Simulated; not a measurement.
## Pulling apart: apex to apex contact, between Pd (111) faces with pyramids

Wanted: the geometry, energy and conductance at each step of a pull.

The experiment to be reproduced. The histogram of clean palladium break junctions peaks at about 1.8 G0 for a one-atom contact (Csonka et al., Phys. Rev. Lett. (2004), arXiv:cond-mat/0404538).

Calculated with an electronic-structure code; DFT PBE, plane waves, PAW; relaxation of a junction, electrodes held but for their tips, in the first sound run; inputs show where later runs differ.

Most raw output is cut from this account.

**1. Starting point**

The cell holds 62 atoms: 62 Pd. Cell: a = 8.358 Å, b = 8.358 Å, c = 21.662 Å, α = 90.0°, β = 90.0°, γ = 60.0°. Regions: lower lead, 31 atoms (31 Pd); upper lead, 31 atoms (31 Pd). The structure is stacked along c, and the current runs across the ab planes.

**2. Relaxing the junction, displacement -1 Å**

The electrodes' tips relax, while 54 atoms stay at the lead's spacing, so that the ends still repeat as a lead. A lower cutoff serves here, since only the geometry is wanted. The trace starts at a displacement of -1.0 Å from the geometry as built.

File input.yaml:

```yaml
crystal:
  lattice:
    - [8.3580021536, 0.0, 0.0]
    - [4.1790010768, 7.2382421899, 0.0]
    - [0.0, 0.0, 21.6617747831]
  atoms:
    - { symbol: Pd, position: [0.722222222, 0.722222222, 0.0] }
    - { symbol: Pd, position: [0.722222222, 0.055555556, 0.0] }
    - { symbol: Pd, position: [0.722222222, 0.388888889, 0.0] }
    - { symbol: Pd, position: [0.055555556, 0.722222222, 0.0] }
    - { symbol: Pd, position: [0.055555556, 0.055555556, 0.0] }
    - { symbol: Pd, position: [0.055555556, 0.388888889, 0.0] }
    - { symbol: Pd, position: [0.388888889, 0.722222222, 0.0] }
    - { symbol: Pd, position: [0.388888889, 0.055555556, 0.0] }
[... 50 atom lines left out ...]
    - { symbol: Pd, position: [0.944444444, 0.277777778, 0.894987365] }
    - { symbol: Pd, position: [0.277777778, 0.611111111, 0.894987365] }
    - { symbol: Pd, position: [0.277777778, 0.944444444, 0.894987365] }
    - { symbol: Pd, position: [0.277777778, 0.277777778, 0.894987365] }
kpoints:
  mp_grid: { grid: [2, 2, 1] }
scf:
  occupations: { method: fermi_dirac, width: 0.1 }
hamiltonian:
  xc: pbe
relax:
  constraints:
    - { sites: [0, 1, 2, 3, 4, 5, 6, 7, 8, 9, 10, 11, 12, 13, 14, 15, 16, 17, 18, 19, 20, 21, 22, 23, 24, 25, 26, 35, 36, 37, 38, 39, 40, 41, 42, 43, 44, 45, 46, 47, 48, 49, 50, 51, 52, 53, 54, 55, 56, 57, 58, 59, 60, 61] }
  f_tol: 0.06
  max_steps: 35
basis:
  ecutwfc: "350 eV"
```

Command:

```bash
$ dft run input.yaml --threads 8 --pin off --max-ram 20480MiB --backend cpu --events-out ev --progress --plain --runs-dir out
```

Elapsed: 63 s, on 8 threads of Arm Neoverse V2, shared host; peak memory 4.9 GiB; 8.1 min of CPU time.

The steps of the relaxation:

```
step  energy less that of the first step (eV)  largest force component (eV/Å)
   1                                   0.0000                          1.5534
   2                                  -1.0465                          0.2487
   3                                  -1.0836                          0.1646
   4                                  -1.0854                          0.0221
```

Forces are held to the 12 operations that the run works with; a distortion that breaks them can't arise in this run.

The atoms that moved most (Å):

```
atom      dx      dy      dz  length
Pd33   0.071   0.041   0.172   0.191
Pd34  -0.071   0.041   0.172   0.191
Pd35   0.000  -0.082   0.172   0.191
Pd30   0.000   0.082  -0.172   0.191
Pd28  -0.071  -0.041  -0.172   0.191
Pd29   0.071  -0.041  -0.172   0.191
Pd32   0.000   0.000   0.094   0.094
Pd31   0.000   0.000  -0.094   0.094
```

Numbers from this step:

```
energy at zero smearing : -432300.2086 eV
```

The largest force component on a free atom ends at 0.022 eV/Å, under the limit of 0.06. 

**3. Transmission, displacement -1 Å**

This step: DFT PBE, plane waves, PAW; transmission of a junction between electrodes.

The cell is now read as a scatterer between two semi-infinite leads, named by two sites one period apart. The scattering states in its self-consistent potential are matched to the leads' states at each energy. A mesh across the current samples the surface zone of the faces.

File input.yaml:

```yaml
crystal:
  lattice:
    - [8.3580021536, 0.0, 0.0]
    - [4.1790010768, 7.2382421899, 0.0]
    - [0.0, 0.0, 21.6617747831]
  atoms:
    - { symbol: Pd, position: [0.722222222, 0.722222222, -2.0e-10] }
    - { symbol: Pd, position: [0.722222222, 0.055555556, -2.0e-10] }
    - { symbol: Pd, position: [0.722222222, 0.388888889, -2.0e-10] }
    - { symbol: Pd, position: [0.055555556, 0.722222222, -2.0e-10] }
    - { symbol: Pd, position: [0.0555555557, 0.0555555557, -2.0e-10] }
    - { symbol: Pd, position: [0.0555555557, 0.3888888887, -2.0e-10] }
    - { symbol: Pd, position: [0.388888889, 0.722222222, -2.0e-10] }
    - { symbol: Pd, position: [0.3888888887, 0.0555555557, -2.0e-10] }
[... 50 atom lines left out ...]
    - { symbol: Pd, position: [0.944444444, 0.277777778, 0.8949873648] }
    - { symbol: Pd, position: [0.277777778, 0.611111111, 0.8949873648] }
    - { symbol: Pd, position: [0.277777778, 0.944444444, 0.8949873648] }
    - { symbol: Pd, position: [0.277777778, 0.277777778, 0.8949873648] }
kpoints:
  mp_grid: { grid: [4, 4, 1] }
scf:
  occupations: { method: fermi_dirac, width: 0.1 }
hamiltonian:
  xc: pbe
output:
  transmission:
    leads: [[53, 0]]
    e_range: [-0.28, 0.28]
    de: 0.035
    kmesh: [4, 4]
  write_potential: true
  write_density: true
  volumetric_format: npy
```

The job ended after 18 min (8 threads; peak memory 12 GiB; 2.1 h of CPU time).

Numbers from this step:

| Quantity | Value |
| --- | --- |
| energy at zero smearing | -432300.9803 eV |
| transmission at the energy nearest the Fermi level, one spin | 2.598 |
| step of the lead's Hamiltonian | 57.8 meV |
| conductance of the junction | 2.547 G₀ |
| conductance of the bulk lead, a 3×3 cell, mean over the mesh | 11.49 G₀ |
| channels of the bulk lead, one spin, mean over the mesh | 10.56 |

Transmission, one spin against energy, zero at the Fermi level:

```
energy (eV)  transmission, one spin
     -0.280                    2.64
     -0.245                    2.76
     -0.210                    2.76
     -0.175                    2.74
     -0.140                    2.59
     -0.105                    2.46
     -0.070                    2.21
     -0.035                    2.43
      0.000                    2.60
      0.035                    2.65
      0.070                    2.67
      0.105                    2.60
      0.140                    2.54
      0.175                    2.14
      0.210                    2.03
      0.245                    2.06
      0.280                    1.08
```

The open channels of the lead, one spin by energy, zero at the Fermi level:

```
energy (eV)  open channels of the lead, one spin
     -0.280                                 18.8
     -0.245                                 19.1
     -0.210                                 16.5
     -0.175                                 17.2
     -0.140                                 16.5
     -0.105                                 15.4
     -0.070                                 15.9
     -0.035                                 12.1
      0.000                                 10.6
      0.035                                 9.81
      0.070                                 10.2
      0.105                                 8.31
      0.140                                 6.81
      0.175                                 6.44
      0.210                                 6.44
      0.245                                 6.06
      0.280                                 4.19
```

The planar mean of the electrostatic potential energy, less the Fermi level oscillates, so the rows of the table below give means over windows of 2.31 Å about each position, cut where the curve ends. Its maxima inside the range that stand out by 2 % of the span (Å: eV): 1.2: 1.02, 3.5: 1.04, 5.8: 1.87, 7.8: 3.21, 9.7: 4.59, 11.7: 3.19, 13.6: 1.82, 16.0: 1.02, 18.2: 0.959, 20.5: 1.01. Its minima: 2.3: -18.0, 4.6: -17.7, 6.6: -2.56, 8.5: 2.42, 11.0: 2.43, 12.7: -2.56, 14.9: -17.9, 17.0: -17.8, 19.4: -18.0.

Table of planar mean of the electrostatic potential energy, less the Fermi level by z; means over each step:

z (Å), planar mean of the electrostatic potential energy, less the Fermi level (eV) and a bar from the least value:
```
     1.16       -8.2 
     3.46       -8.2 
     5.77       -3.7 ############
     8.08        2.3 ###########################
    10.39        3.5 ##############################
    12.70        0.3 ######################
    15.01       -7.8 #
    17.32       -8.0 #
    19.63       -8.0 #
```

By hand: the program gives 3.2620 × 10^14 S/m² over the cell's cross-section of 60.50 Å² = 6.050 × 10^-19 m², so one cell conducts 1.973 × 10^-4 S. Divided by G0 = 2e²/h = 7.748 × 10^-5 S this is 2.55 G0, a resistance of 5.07 kΩ.

The conductance is 2.55 G₀. The lead's Hamiltonian steps by 57.8 meV, which the program calls too much for a lead. The largest term of the program's error estimate is 21 %, from the steps of its leads' Hamiltonians or their offsets.

**4. Relaxation of the scattering region, displacement -0.7 Å**

This step: DFT PBE, plane waves, PAW; relaxation of a junction, electrodes held but for their tips.

The electrodes are moved to a displacement of -0.7 Å, starting from the last relaxed geometry, with the added length put in thirds behind each tip atom and into one gap between the tips; the free atoms then relax.

The cell differs from the one that the last finished run ended in (c 21.662 → 21.962 Å).

File input.yaml:

```yaml
crystal:
  lattice:
    - [8.3580021536, 0.0, 0.0]
    - [4.1790010768, 7.2382421899, 0.0]
    - [0.0, 0.0, 21.9617747831]
  atoms:
    - { symbol: Pd, position: [0.722222222, 0.722222222, 0.0] }
    - { symbol: Pd, position: [0.722222222, 0.055555556, 0.0] }
    - { symbol: Pd, position: [0.722222222, 0.388888889, 0.0] }
    - { symbol: Pd, position: [0.055555556, 0.722222222, 0.0] }
    - { symbol: Pd, position: [0.055555556, 0.055555556, 0.0] }
    - { symbol: Pd, position: [0.055555556, 0.388888889, 0.0] }
    - { symbol: Pd, position: [0.388888889, 0.722222222, 0.0] }
    - { symbol: Pd, position: [0.388888889, 0.055555556, 0.0] }
[... 50 atom lines left out ...]
    - { symbol: Pd, position: [0.944444444, 0.277777778, 0.896421848] }
    - { symbol: Pd, position: [0.277777778, 0.611111111, 0.896421848] }
    - { symbol: Pd, position: [0.277777778, 0.944444444, 0.896421848] }
    - { symbol: Pd, position: [0.277777778, 0.277777778, 0.896421848] }
kpoints:
  mp_grid: { grid: [2, 2, 1] }
scf:
  occupations: { method: fermi_dirac, width: 0.1 }
hamiltonian:
  xc: pbe
relax:
  constraints:
    - { sites: [0, 1, 2, 3, 4, 5, 6, 7, 8, 9, 10, 11, 12, 13, 14, 15, 16, 17, 18, 19, 20, 21, 22, 23, 24, 25, 26, 35, 36, 37, 38, 39, 40, 41, 42, 43, 44, 45, 46, 47, 48, 49, 50, 51, 52, 53, 54, 55, 56, 57, 58, 59, 60, 61] }
  f_tol: 0.06
  max_steps: 35
basis:
  ecutwfc: "350 eV"
```

Run time: 48 s. Hardware: 8 threads; peak memory 5 GiB; 6.2 min of CPU time.

Relaxation path:

```
step  energy less that of the first step (eV)  largest force component (eV/Å)
   1                                   0.0000                          0.3302
   2                                  -0.0681                          0.2284
   3                                  -0.0702                          0.0096
```

The run keeps the 12 symmetry operations that it works with, so distortions that break them were not tested.

The atoms that moved most (Å):

```
atom      dx      dy      dz  length
Pd34   0.041  -0.024  -0.029   0.056
Pd35   0.000   0.048  -0.029   0.056
Pd33  -0.041  -0.024  -0.029   0.056
Pd29  -0.041   0.024   0.029   0.056
Pd28   0.041   0.024   0.029   0.056
Pd30   0.000  -0.048   0.029   0.056
Pd32   0.000   0.000  -0.026   0.026
Pd31   0.000   0.000   0.026   0.026
```

By hand: the energy changes by -0.1393 eV over 0.30 Å, a mean force of -0.464 eV/Å × 1.602 = -0.74 nN, on the relaxations' thin mesh.

The largest force component on a free atom ends at 0.010 eV/Å, under the limit of 0.06. 

**5. Transmission between the leads, displacement -0.7 Å**

This step: DFT PBE, plane waves, PAW; transmission of a junction between electrodes.

The transmission is computed for this geometry in the same way.

File input.yaml:

```yaml
crystal:
  lattice:
    - [8.3580021536, 0.0, 0.0]
    - [4.1790010768, 7.2382421899, 0.0]
    - [0.0, 0.0, 21.9617747831]
  atoms:
    - { symbol: Pd, position: [0.722222222, 0.722222222, -1.0e-10] }
    - { symbol: Pd, position: [0.722222222, 0.055555556, -1.0e-10] }
    - { symbol: Pd, position: [0.722222222, 0.388888889, -1.0e-10] }
    - { symbol: Pd, position: [0.055555556, 0.722222222, -1.0e-10] }
    - { symbol: Pd, position: [0.0555555557, 0.0555555557, -1.0e-10] }
    - { symbol: Pd, position: [0.0555555557, 0.3888888887, -1.0e-10] }
    - { symbol: Pd, position: [0.388888889, 0.722222222, -1.0e-10] }
    - { symbol: Pd, position: [0.3888888887, 0.0555555557, -1.0e-10] }
[... 50 atom lines left out ...]
    - { symbol: Pd, position: [0.944444444, 0.277777778, 0.8964218479] }
    - { symbol: Pd, position: [0.277777778, 0.611111111, 0.8964218479] }
    - { symbol: Pd, position: [0.277777778, 0.944444444, 0.8964218479] }
    - { symbol: Pd, position: [0.277777778, 0.277777778, 0.8964218479] }
kpoints:
  mp_grid: { grid: [4, 4, 1] }
scf:
  occupations: { method: fermi_dirac, width: 0.1 }
hamiltonian:
  xc: pbe
output:
  transmission:
    leads: [[53, 0]]
    e_range: [-0.28, 0.28]
    de: 0.035
    kmesh: [4, 4]
  write_potential: true
  write_density: true
  volumetric_format: npy
```

Wall time 16 min (8 threads); peak memory 13 GiB.

This step gave:

| Item | Value |
| --- | --- |
| energy at zero smearing | -432301.1205 eV |
| transmission at the energy nearest the Fermi level, one spin | 2.692 |
| step of the lead's Hamiltonian | 58.1 meV |
| conductance of the junction | 2.616 G₀ |
| conductance of the bulk lead, a 3×3 cell, mean over the mesh | 11.44 G₀ |

Transmission, one spin against energy, zero at the Fermi level:

```
energy (eV)  transmission, one spin
     -0.280                    2.59
     -0.245                    2.67
     -0.210                    2.55
     -0.175                    2.77
     -0.140                    2.77
     -0.105                    2.79
     -0.070                    2.55
     -0.035                    2.49
      0.000                    2.69
      0.035                    2.61
      0.070                    2.66
      0.105                    2.66
      0.140                    2.42
      0.175                    1.89
      0.210                    1.94
      0.245                    1.45
      0.280                    1.19
```

The conductance is 2.62 G₀. The conductance is 1.0 times that of the last run that gave one. The lead's Hamiltonian steps by 58.1 meV, which the program calls too much for a lead. The largest term of the program's error estimate is 25 %, from the steps of its leads' Hamiltonians or their offsets.

**6. Relaxing the junction, displacement -0.4 Å**

This step: DFT PBE, plane waves, PAW; relaxation of a junction, electrodes held but for their tips.

The electrodes are moved to a displacement of -0.4 Å, starting from the last relaxed geometry, with the added length put in thirds behind each tip atom and into one gap between the tips; the free atoms then relax.

The cell differs from the one that the last finished run ended in (c 21.962 → 22.262 Å).

File input.yaml:

```yaml
crystal:
  lattice:
    - [8.3580021536, 0.0, 0.0]
    - [4.1790010768, 7.2382421899, 0.0]
    - [0.0, 0.0, 22.2617747831]
  atoms:
    - { symbol: Pd, position: [0.722222222, 0.722222222, 0.0] }
    - { symbol: Pd, position: [0.722222222, 0.055555556, 0.0] }
    - { symbol: Pd, position: [0.722222222, 0.388888889, 0.0] }
    - { symbol: Pd, position: [0.055555556, 0.722222222, 0.0] }
    - { symbol: Pd, position: [0.055555556, 0.055555556, 0.0] }
    - { symbol: Pd, position: [0.055555556, 0.388888889, 0.0] }
    - { symbol: Pd, position: [0.388888889, 0.722222222, 0.0] }
    - { symbol: Pd, position: [0.388888889, 0.055555556, 0.0] }
[... 50 atom lines left out ...]
    - { symbol: Pd, position: [0.944444444, 0.277777778, 0.897817669] }
    - { symbol: Pd, position: [0.277777778, 0.611111111, 0.897817669] }
    - { symbol: Pd, position: [0.277777778, 0.944444444, 0.897817669] }
    - { symbol: Pd, position: [0.277777778, 0.277777778, 0.897817669] }
kpoints:
  mp_grid: { grid: [2, 2, 1] }
scf:
  occupations: { method: fermi_dirac, width: 0.1 }
hamiltonian:
  xc: pbe
relax:
  constraints:
    - { sites: [0, 1, 2, 3, 4, 5, 6, 7, 8, 9, 10, 11, 12, 13, 14, 15, 16, 17, 18, 19, 20, 21, 22, 23, 24, 25, 26, 35, 36, 37, 38, 39, 40, 41, 42, 43, 44, 45, 46, 47, 48, 49, 50, 51, 52, 53, 54, 55, 56, 57, 58, 59, 60, 61] }
  f_tol: 0.06
  max_steps: 35
basis:
  ecutwfc: "350 eV"
```

Elapsed: 50 s, on 8 threads; peak memory 5 GiB; 6.4 min of CPU time.

Relaxation path:

```
step  energy less that of the first step (eV)  largest force component (eV/Å)
   1                                   0.0000                          0.2613
   2                                  -0.0408                          0.1485
   3                                  -0.0422                          0.0092
```

The run keeps the 12 symmetry operations that it works with, so distortions that break them were not tested.

The atoms that moved most (Å):

```
atom      dx      dy      dz  length
Pd35   0.000   0.031  -0.028   0.042
Pd34   0.027  -0.016  -0.028   0.042
Pd33  -0.027  -0.016  -0.028   0.042
Pd28   0.027   0.016   0.028   0.042
Pd30   0.000  -0.031   0.028   0.042
Pd29  -0.027   0.016   0.028   0.042
Pd31   0.000   0.000   0.014   0.014
Pd32   0.000   0.000  -0.014   0.014
```

The largest force component on a free atom ends at 0.009 eV/Å, under the limit of 0.06. 

**7. Transmission between the leads, displacement -0.4 Å**

This step: DFT PBE, plane waves, PAW; transmission of a junction between electrodes.

File input.yaml:

```yaml
crystal:
  lattice:
    - [8.3580021536, 0.0, 0.0]
    - [4.1790010768, 7.2382421899, 0.0]
    - [0.0, 0.0, 22.2617747831]
  atoms:
    - { symbol: Pd, position: [0.722222222, 0.722222222, -2.0e-10] }
    - { symbol: Pd, position: [0.722222222, 0.055555556, -2.0e-10] }
    - { symbol: Pd, position: [0.722222222, 0.388888889, -2.0e-10] }
    - { symbol: Pd, position: [0.055555556, 0.722222222, -2.0e-10] }
    - { symbol: Pd, position: [0.0555555557, 0.0555555557, -2.0e-10] }
    - { symbol: Pd, position: [0.0555555557, 0.3888888887, -2.0e-10] }
    - { symbol: Pd, position: [0.388888889, 0.722222222, -2.0e-10] }
    - { symbol: Pd, position: [0.3888888887, 0.0555555557, -2.0e-10] }
[... 50 atom lines left out ...]
    - { symbol: Pd, position: [0.944444444, 0.277777778, 0.8978176688] }
    - { symbol: Pd, position: [0.277777778, 0.611111111, 0.8978176688] }
    - { symbol: Pd, position: [0.277777778, 0.944444444, 0.8978176688] }
    - { symbol: Pd, position: [0.277777778, 0.277777778, 0.8978176688] }
kpoints:
  mp_grid: { grid: [4, 4, 1] }
scf:
  occupations: { method: fermi_dirac, width: 0.1 }
hamiltonian:
  xc: pbe
output:
  transmission:
    leads: [[53, 0]]
    e_range: [-0.28, 0.28]
    de: 0.035
    kmesh: [4, 4]
  write_potential: true
  write_density: true
  volumetric_format: npy
```

It took 17 min on 8 threads; peak memory 13 GiB; 2 h of CPU time.

The transmission, one spin by energy, zero at the Fermi level:

```
energy (eV)  transmission, one spin
     -0.280                    2.58
     -0.245                    2.62
     -0.210                    2.47
     -0.175                    2.61
     -0.140                    2.62
     -0.105                    2.68
     -0.070                    2.48
     -0.035                    2.25
      0.000                    2.45
      0.035                    2.39
      0.070                    2.52
      0.105                    2.52
      0.140                    2.06
      0.175                    1.82
      0.210                    1.35
      0.245                    1.08
      0.280                    1.03
```

The conductance is 2.42 G₀. The conductance is 0.93 times that of the last run that gave one. The lead's Hamiltonian steps by 58.1 meV, which the program calls too much for a lead. The largest term of the program's error estimate is 50 %, from band edges of the leads and from resonances.

(Part 1 of 2 ends here.)

[Logs are printed without paths, hosts, clocks, repeated set-up lines and the standing remarks that a program may print on its own settings, such as how far it seeks lower states.]

[Hosts, paths, dates, database ids (printed as entryN), source tags and the programs' standing remarks are cut or masked in the printed files.]
